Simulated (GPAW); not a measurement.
**Cost against accuracy in the optics of CoSi2**

How far do the settings move the optical read-outs of CoSi2? The cell comes from an older database entry, whose edges can differ from later determinations, mostly by under a per cent.

Method: DFT, PBE, plane-wave PAW (GPAW data sets), scalar-relativistic, RPA, optical limit, in GPAW 26.7.0.

The database entry behind the starting cell differs from later determinations by our own check (0.1 to 0.3 % short, probably kX units), so it need not match the best structure at ambient conditions.

### Step 1. Starting point

Symmetry: Fm-3m, No. 225, cubic system. Conventional cell: a = 5.356 Å, b = 5.356 Å, c = 5.356 Å, α = 90.00°, β = 90.00°, γ = 90.00°. Nearest to Co lie 8 Si at 2.32 Å. Nearest to Si lie 4 Co at 2.32 Å. Farther neighbours are not listed.

### Step 2. Ground state

First the ground state: is it a metal or has it a gap?

This step: DFT, PBE, plane-wave PAW (GPAW data sets), scalar-relativistic, ground state (GPAW 26.7.0).

File gs.py:

```python
from ase import Atoms
from ase.dft.bandgap import bandgap
from gpaw import GPAW, PW, FermiDirac

atoms = Atoms(['Co', 'Si', 'Si'],
              cell=[[0.000000000000, 2.678000000000, 2.678000000000],
                    [2.678000000000, 0.000000000000, 2.678000000000],
                    [2.678000000000, 2.678000000000, 0.000000000000]],
              scaled_positions=[[0.000000000000, 0.000000000000, 0.000000000000],
                                [0.750000000000, 0.750000000000, 0.750000000000],
                                [0.250000000000, 0.250000000000, 0.250000000000]],
              pbc=[True, True, True])
atoms.set_initial_magnetic_moments([2.0, 0.0, 0.0])
atoms.calc = GPAW(mode=PW(500), xc='PBE', kpts={'size': (7, 7, 7), 'gamma': True},
                  occupations=FermiDirac(0.05), maxiter=150, txt='gs.txt')
print('energy (eV)', atoms.get_potential_energy())
print('Fermi level (eV)', atoms.calc.get_fermi_level())
print('valence electrons', atoms.calc.get_number_of_electrons())
print('gap (eV)', bandgap(atoms.calc, output=None)[0])
print('direct gap (eV)', bandgap(atoms.calc, direct=True, output=None)[0])
print('moments', atoms.get_magnetic_moments().round(3).tolist())
atoms.calc.write('gs.gpw')
```

On the command line:

```sh
> OMP_NUM_THREADS=1 python gs.py
```

Numbers of over 12 decimals in the logs are rounded to 6 here.

The program printed:

```text
__  _  _
 | _ |_)|_||  |
 |__||  | ||/\| - 26.7.0

Versions:
  Python: 3.12.14
  ASE:    3.29.0
  Numpy:  2.5.5
  Scipy:  1.18.1
  Libxc:  7.0.0

Input parameters:
  mode=PW(ecut=500.0),
  kpts=MonkhorstPack(size=(7, 7, 7), gamma=True),
  maxiter=150,
  occupations=Occupations(name='fermi-dirac', width=0.05, fixmagmom=False),
  xc=XC(name='PBE')

Diagonalizing LCAO Hamiltonian
Converting LCAO to pw mode

[...]
|         13 |        15.334 |     0.000 |        15.334 |     0.000 |
|        ... |               |           |               |           |
|         15 |        15.334 |     0.000 |        15.334 |     0.000 |

No gap
No difference between direct/indirect transitions

--- standard output ---
energy (eV) -20.364904
Fermi level (eV) 9.679826
valence electrons 17.0
gap (eV) 0.0
direct gap (eV) 0.0
moments [0.0, -0.0, -0.0]
[key lines of the parts left out:]
Converged in 11 steps
Free energy:     -20.369204
dipole moment: (-14.485421, -14.485421, -14.485421)  # |e|*Ang
```

Elapsed: 14 s, on 1 thread of Arm Neoverse V1, shared host; peak memory 0.15 GiB.

Numbers from this step:

* energy: -20.36 eV
* Fermi energy: 9.680 eV
* electrons: 17

There are states at the Fermi level within the smearing, so the occupations stay smeared and the carriers get a Drude term.

### Step 3. Bands for the response

The response needs many more empty bands than the density does.

This step: DFT, PBE, plane-wave PAW (GPAW data sets), scalar-relativistic, bands at fixed density (GPAW 26.7.0).

File nscf.py:

```python
from ase.dft.bandgap import bandgap
from gpaw import GPAW, FermiDirac

calc = GPAW('gs.gpw').fixed_density(kpts={'size': (16, 16, 16), 'gamma': True}, nbands=36, convergence={'bands': 30},
                                    occupations=FermiDirac(0.05), txt='nscf.txt')
print('gap (eV)', bandgap(calc, output=None)[0])
print('direct gap (eV)', bandgap(calc, direct=True, output=None)[0])
print('top band over the Fermi level (eV)', min(calc.get_eigenvalues(kpt=k)[29] for k in range(len(calc.get_ibz_k_points()))) - calc.get_fermi_level())
calc.write('full.gpw', mode='all')
```

On the command line:

```sh
> OMP_NUM_THREADS=1 python nscf.py
```

The program printed:

```text
Diagonalizing LCAO Hamiltonian
Converting LCAO to pw mode
convergence criteria:
- Maximum integral of absolute [eigenst]ate change: 4e-08 eV^2 / valence electron
maximum number of iterations: 150

SCF iterations
|iter     |      energy | eigst |  dens |  magmom |
|iter:   1||             | +3.01 |       |  +0.0000|
|iter:   2||             | +1.10 |       |  +0.0000|
|iter:   3||             | -0.27 |       |  +0.0000|
[...]
[... 32 further cycles ...]
[...]
|iter:  50||             | -7.35 |       |  +0.0000|
|iter:  51||             | -7.38 |       |  +0.0000|
|iter:  52||             | -7.43c|       |  +0.0000|
SCF steps: 52
  __  _  _
 | _ |_)|_||  |
 |__||  | ||/\| - 26.7.0

Versions:
  Python: 3.12.14
  ASE:    3.29.0
  Numpy:  2.5.5
  Scipy:  1.18.1
  Libxc:  7.0.0

Input parameters:
  mode=PW(ecut=500.0),
  convergence={'bands': 30},
  gpts=array([20, 20, 20]),
  kpts=MonkhorstPack(size=(16, 16, 16), gamma=True),
  maxiter=150,
  nbands=36,
  occupations=Occupations(name='fermi-dirac', width=0.05, fixmagmom=False),
  parallel={},
  xc=XC(name='PBE')

--- standard output ---
gap (eV) 0.0
direct gap (eV) 0.0
top band over the Fermi level (eV) 26.384848
```

Wall time 8.7 min (1 thread); peak memory 0.35 GiB.

### Step 4. Dielectric function, RPA

Transitions between filled and empty bands, summed over the zone, give the optical response, so mesh, band count and broadening shape it.

The induced potential is part of this response.

This step: DFT, PBE, plane-wave PAW (GPAW data sets), scalar-relativistic, RPA, optical limit (GPAW 26.7.0).

File df.py:

```python
from gpaw.response.df import DielectricFunction

df = DielectricFunction('full.gpw', frequencies={'type': 'nonlinear', 'domega0': 0.03, 'omega2': 8},
                        ecut=30,
                        eta=0.1,
                        nbands=30,
                        rate=0.03,
                        txt='df.txt')
for direction in ['x']:
    df.get_dielectric_function(xc='RPA', direction=direction, filename=f'df_{direction}.csv')
```

On the command line:

```sh
> OMP_NUM_THREADS=1 python df.py
```

The program printed:

```text
Using integrator: PointIntegrator
NonLinearFrequencyDescriptor(from 0.000 to 44.848 eV, 451 points)
Nonperiodic BCs:  [False False False]
Using integrator: PointIntegrator
NonLinearFrequencyDescriptor(from 0.000 to 44.848 eV, 451 points)
Nonperiodic BCs:  [False False False]
Using integrator: PointIntegrator

Calculating chi0 body with:
    Ground state adapter containing:
    Number of spins: 2
    Number of kpoints: 4096
    Number of irreducible kpoints: 145
    Number of completely occupied states: 6
    Number of partially occupied states: 9

[...]
Integral kind: spectral function wings

Calculating drude chi0 with:
    Number of frequency points:451
    Plasma frequency decay rate: 0.03 eV

    Ground state adapter containing:
    Number of spins: 2
    Number of kpoints: 4096
    Number of irreducible kpoints: 145
    Number of completely occupied states: 6
    Number of partially occupied states: 9

Symmetries of q_c:
    Direct symmetries (Uq -> q): 48
    Indirect symmetries (TUq -> q): 0
In total 48 allowed symmetries.

145 groups of equivalent kpoints. 96.4599609375% reduction.

Integral kind: intraband
Plasma frequency:
[[5.95-0.j 0.  +0.j 0.  +0.j]
 [0.  +0.j 5.95-0.j 0.  +0.j]
 [0.  +0.j 0.  +0.j 5.95-0.j]]
```

The job ended after 29 s (1 thread; peak memory 0.25 GiB).

Read-outs, printed or worked out from the files:

* main peak of the optical conductivity above 1 eV, first axis: 6.008 eV
* centre of weight of the strongest loss peak in the window: 20.29 eV

Im ε, E ∥ x against photon energy; read off at these points:

photon energy (eV), Im ε, E ∥ x and a bar:
```
     0.50         48 ##############################
     1.00          9 ######
     1.50          5 ###
     2.00          7 ####
     2.50         10 ######
     2.94         14 #########
     3.00         14 #########
     3.50          9 #####
     4.00         10 ######
     4.16         12 #######
     4.50         10 ######
     5.00         11 #######
     5.42         19 ############
     5.50         19 ###########
     6.00         18 ###########
     6.50         10 ######
     7.00          8 #####
     7.50          6 ####
     8.00          5 ###
     8.50          4 ##
     9.00          3 ##
     9.50          2 #
    10.00          2 #
    10.50          2 #
    11.00          2 #
    11.50          2 #
    12.00          1 #
    12.50          1 #
    13.00          1 
    13.50          1 
    14.00          1 
    14.50          1 
    15.00          1 
    15.50          0 
    16.00          0 
    16.50          0 
    17.00          0 
    17.50          0 
    18.00          0 
    18.50          0 
    19.00          0 
    19.50          0 
    20.00          0 
    20.50          0 
    21.00          0 
    21.50          0 
    22.00          0 
    22.50          0 
    23.00          0 
    23.50          0 
    24.00          0 
    24.50          0 
    25.00          0 
    25.50          0 
    26.00          0
```

### Step 5. Tetrahedron sum

Tetrahedron integration interpolates energies linearly between mesh points.

df.py, as its differences from that of step 4:

```diff
@@ -6,2 +6,3 @@
                         nbands=30,
+                        integrationmode='tetrahedron integration',
                         rate=0.03,
```

On the command line:

```sh
> OMP_NUM_THREADS=1 python df.py
```

The program printed:

```text
Using integrator: TetrahedronIntegrator
NonLinearFrequencyDescriptor(from 0.000 to 44.848 eV, 451 points)
Nonperiodic BCs:  [False False False]
Using integrator: TetrahedronIntegrator
NonLinearFrequencyDescriptor(from 0.000 to 44.848 eV, 451 points)
Nonperiodic BCs:  [False False False]
Using integrator: TetrahedronIntegrator

Calculating chi0 body with:
    Ground state adapter containing:
    Number of spins: 2
    Number of kpoints: 4096
    Number of irreducible kpoints: 145
    Number of completely occupied states: 6
    Number of partially occupied states: 9

[...]
In total 48 allowed symmetries.

145 groups of equivalent kpoints. 96.4599609375% reduction.

Calculating drude chi0 with:
    Number of frequency points:451
    Plasma frequency decay rate: 0.03 eV

    Ground state adapter containing:
    Number of spins: 2
    Number of kpoints: 4096
    Number of irreducible kpoints: 145
    Number of completely occupied states: 6
    Number of partially occupied states: 9

Symmetries of q_c:
    Direct symmetries (Uq -> q): 48
    Indirect symmetries (TUq -> q): 0
In total 48 allowed symmetries.

145 groups of equivalent kpoints. 96.4599609375% reduction.

Plasma frequency:
[[6.08+0.j 0.  +0.j 0.  +0.j]
 [0.  +0.j 6.08+0.j 0.  +0.j]
 [0.  +0.j 0.  +0.j 6.08+0.j]]
```

Run time: 39 s. Hardware: 1 thread; peak memory 0.26 GiB.

This step gave:

```
main peak of the optical conductivity above 1 eV, first axis : 5.406 eV
centre of weight of the strongest loss peak in the window    : 20.44 eV
```

The tetrahedron sum gives smoother curves; where it departs from the point sum, at least one of the two isn't converged on this mesh.

The Im ε has structure finer than the step of the table below, so its rows give means over 1 eV, whole bins alone (the curve runs from 0.305 to 26.3 eV). Peaks (eV: height): base run 2.9: 14.5, 4.2: 12.1, 5.4: 19.4; tetrahedron sum 2.9: 14.5, 5.4: 19.7.

The runs together. Table of Im ε by photon energy; means over each step:

```csv
photon energy (eV),base run,tetrahedron sum
1,14.6,19.6
2,6.42,6.43
3,12.1,12.0
4,10.3,10.1
5,13.2,13.2
6,15.5,15.3
7,7.91,8.13
8,5.03,5.25
9,3.15,3.22
10,2.14,2.15
11,1.68,1.69
12,1.17,1.21
13,0.839,0.812
14,0.634,0.651
15,0.524,0.530
16,0.443,0.451
17,0.366,0.358
18,0.280,0.285
19,0.281,0.275
20,0.245,0.242
21,0.215,0.216
22,0.202,0.203
23,0.173,0.172
24,0.155,0.156
25,0.141,0.141
```

The conductivity's main peak above 1 eV, at 6.01 eV before, now lies at 5.41 eV and the centre of weight of the strongest loss peak goes from 20.3 to 20.4 eV, at about the same cost with the bands' step included (this step alone took 39 s, against 29 s).

### Step 6. Local-field cutoff, 20 eV

Local fields come from the short-wavelength part of the response; the cutoff sets how many plane waves describe it.

File df.py:

```python
from gpaw.response.df import DielectricFunction

df = DielectricFunction('full.gpw', frequencies={'type': 'nonlinear', 'domega0': 0.03, 'omega2': 8},
                        ecut=20,
                        eta=0.1,
                        nbands=30,
                        rate=0.03,
                        txt='df.txt')
for direction in ['x']:
    df.get_dielectric_function(xc='RPA', direction=direction, filename=f'df_{direction}.csv')
```

On the command line:

```sh
> OMP_NUM_THREADS=1 python df.py
```

The program printed:

```text
Using integrator: PointIntegrator
NonLinearFrequencyDescriptor(from 0.000 to 44.848 eV, 451 points)
Nonperiodic BCs:  [False False False]
Using integrator: PointIntegrator
NonLinearFrequencyDescriptor(from 0.000 to 44.848 eV, 451 points)
Nonperiodic BCs:  [False False False]
Using integrator: PointIntegrator

Calculating chi0 body with:
    Ground state adapter containing:
    Number of spins: 2
    Number of kpoints: 4096
    Number of irreducible kpoints: 145
    Number of completely occupied states: 6
    Number of partially occupied states: 9

[...]
Integral kind: spectral function wings

Calculating drude chi0 with:
    Number of frequency points:451
    Plasma frequency decay rate: 0.03 eV

    Ground state adapter containing:
    Number of spins: 2
    Number of kpoints: 4096
    Number of irreducible kpoints: 145
    Number of completely occupied states: 6
    Number of partially occupied states: 9

Symmetries of q_c:
    Direct symmetries (Uq -> q): 48
    Indirect symmetries (TUq -> q): 0
In total 48 allowed symmetries.

145 groups of equivalent kpoints. 96.4599609375% reduction.

Integral kind: intraband
Plasma frequency:
[[5.95-0.j 0.  +0.j 0.  +0.j]
 [0.  +0.j 5.95-0.j 0.  +0.j]
 [0.  +0.j 0.  +0.j 5.95-0.j]]
```

Wall time 30 s (1 thread); peak memory 0.25 GiB.

This step gave:

```
centre of weight of the strongest loss peak in the window : 20.14 eV
```

The local-field cutoff is low, so local fields may not be converged.

The runs together. Table of Im ε by photon energy; read off at these points:

```
photon energy (eV)  base run  local-field cutoff, 20 eV
              0.50      48.3                       48.3
              1.00      9.23                       9.24
              1.50      4.71                       4.73
              2.00      6.63                       6.65
              2.50      10.4                       10.4
              2.94      14.5                       14.5
              3.00      14.0                       14.0
              3.50      8.94                       8.92
              4.00      10.1                       10.1
              4.16      12.1                       12.1
              4.50      9.76                       9.74
              5.00      11.4                       11.5
              5.37      19.3                       19.6
              5.42      19.4                       19.6
              5.50      18.5                       18.5
              6.00      17.6                       17.3
              6.50      10.5                       10.1
              7.00      7.61                       7.76
              7.50      6.25                       6.34
              8.00      5.22                       5.28
              8.50      4.11                       4.18
              9.00      3.07                       3.11
              9.50      2.38                       2.40
             10.00      2.14                       2.16
             10.50      1.82                       1.83
             11.00      1.62                       1.63
             11.50      1.55                       1.55
             12.00      1.20                       1.21
             12.50     0.975                      0.979
             13.00     0.777                      0.791
             13.50     0.726                      0.716
             14.00     0.634                      0.624
             14.50     0.588                      0.581
             15.00     0.529                      0.513
             15.50     0.487                      0.470
             16.00     0.439                      0.427
             16.50     0.408                      0.399
             17.00     0.376                      0.370
             17.50     0.302                      0.299
             18.00     0.276                      0.269
             18.50     0.276                      0.274
             19.00     0.279                      0.267
             19.50     0.279                      0.259
             20.00     0.255                      0.228
             20.50     0.216                      0.209
             21.00     0.227                      0.228
             21.50     0.213                      0.219
             22.00     0.201                      0.207
             22.50     0.191                      0.198
             23.00     0.163                      0.167
             23.50     0.168                      0.170
             24.00     0.148                      0.152
             24.50     0.146                      0.151
             25.00     0.140                      0.142
             25.50     0.134                      0.138
             26.00     0.120                      0.123
```

The conductivity's main peak above 1 eV, at 6.01 eV before, now lies at 5.41 eV and the centre of weight of the strongest loss peak goes from 20.3 to 20.1 eV, at about the same cost with the bands' step included (this step alone took 30 s, against 29 s).

### Step 7. Cost and result

Times include the step that made the bands; memory is that of the last step alone.

Times are for 1 thread of Arm Neoverse V1, shared host. Results by setting:

```csv
no.,run,"main peak of the optical conductivity above 1 eV, first axis (eV)",centre of weight of the strongest loss peak in the window (eV),time,memory (GiB)
1,"dielectric function, RPA",6.008,20.29,9.2 min,0.25
2,tetrahedron sum,5.406,20.44,9.4 min,0.26
3,"local-field cutoff, 20 eV",5.406,20.14,9.2 min,0.25
```

### Step 8. Results

```
main peak of the optical conductivity above 1 eV, first axis          : 6.01 eV
centre of weight of the strongest loss peak in the window, first axis : 20.3 eV
```

The centre of weight of the loss peak changes by under 1 % in “local-field cutoff, 20 eV” and “tetrahedron sum”. The carriers' damping of 0.03 eV is typed, not computed; it shapes the response at the lowest energies. The magnetic state comes from one start and need not be the lowest. The sum runs over mesh points, so small or evenly spaced maxima can still be ripples of the mesh. The curves end at 26 eV, about where the summed bands run out. In this version of GPAW the matrix elements of the optical limit are incomplete, which can lower ε − 1 by up to a tenth where first-row anions or d states rule, and shift it by more in d metals. GPAW's carrier term has the form −ωp²/(ω + i·rate)², which damps like twice the rate and fails at low energy, so the curves leave the lowest energies out.

[Machine, clock and banner lines and Python warnings are left out of the logs.]

[Logs are printed without paths, hosts, clocks, repeated set-up lines and the standing remarks that a program may print on its own settings, such as how far it seeks lower states.]

[Hosts, paths, dates, database ids (printed as entryN), source tags and the programs' standing remarks are cut or masked in the printed files.]
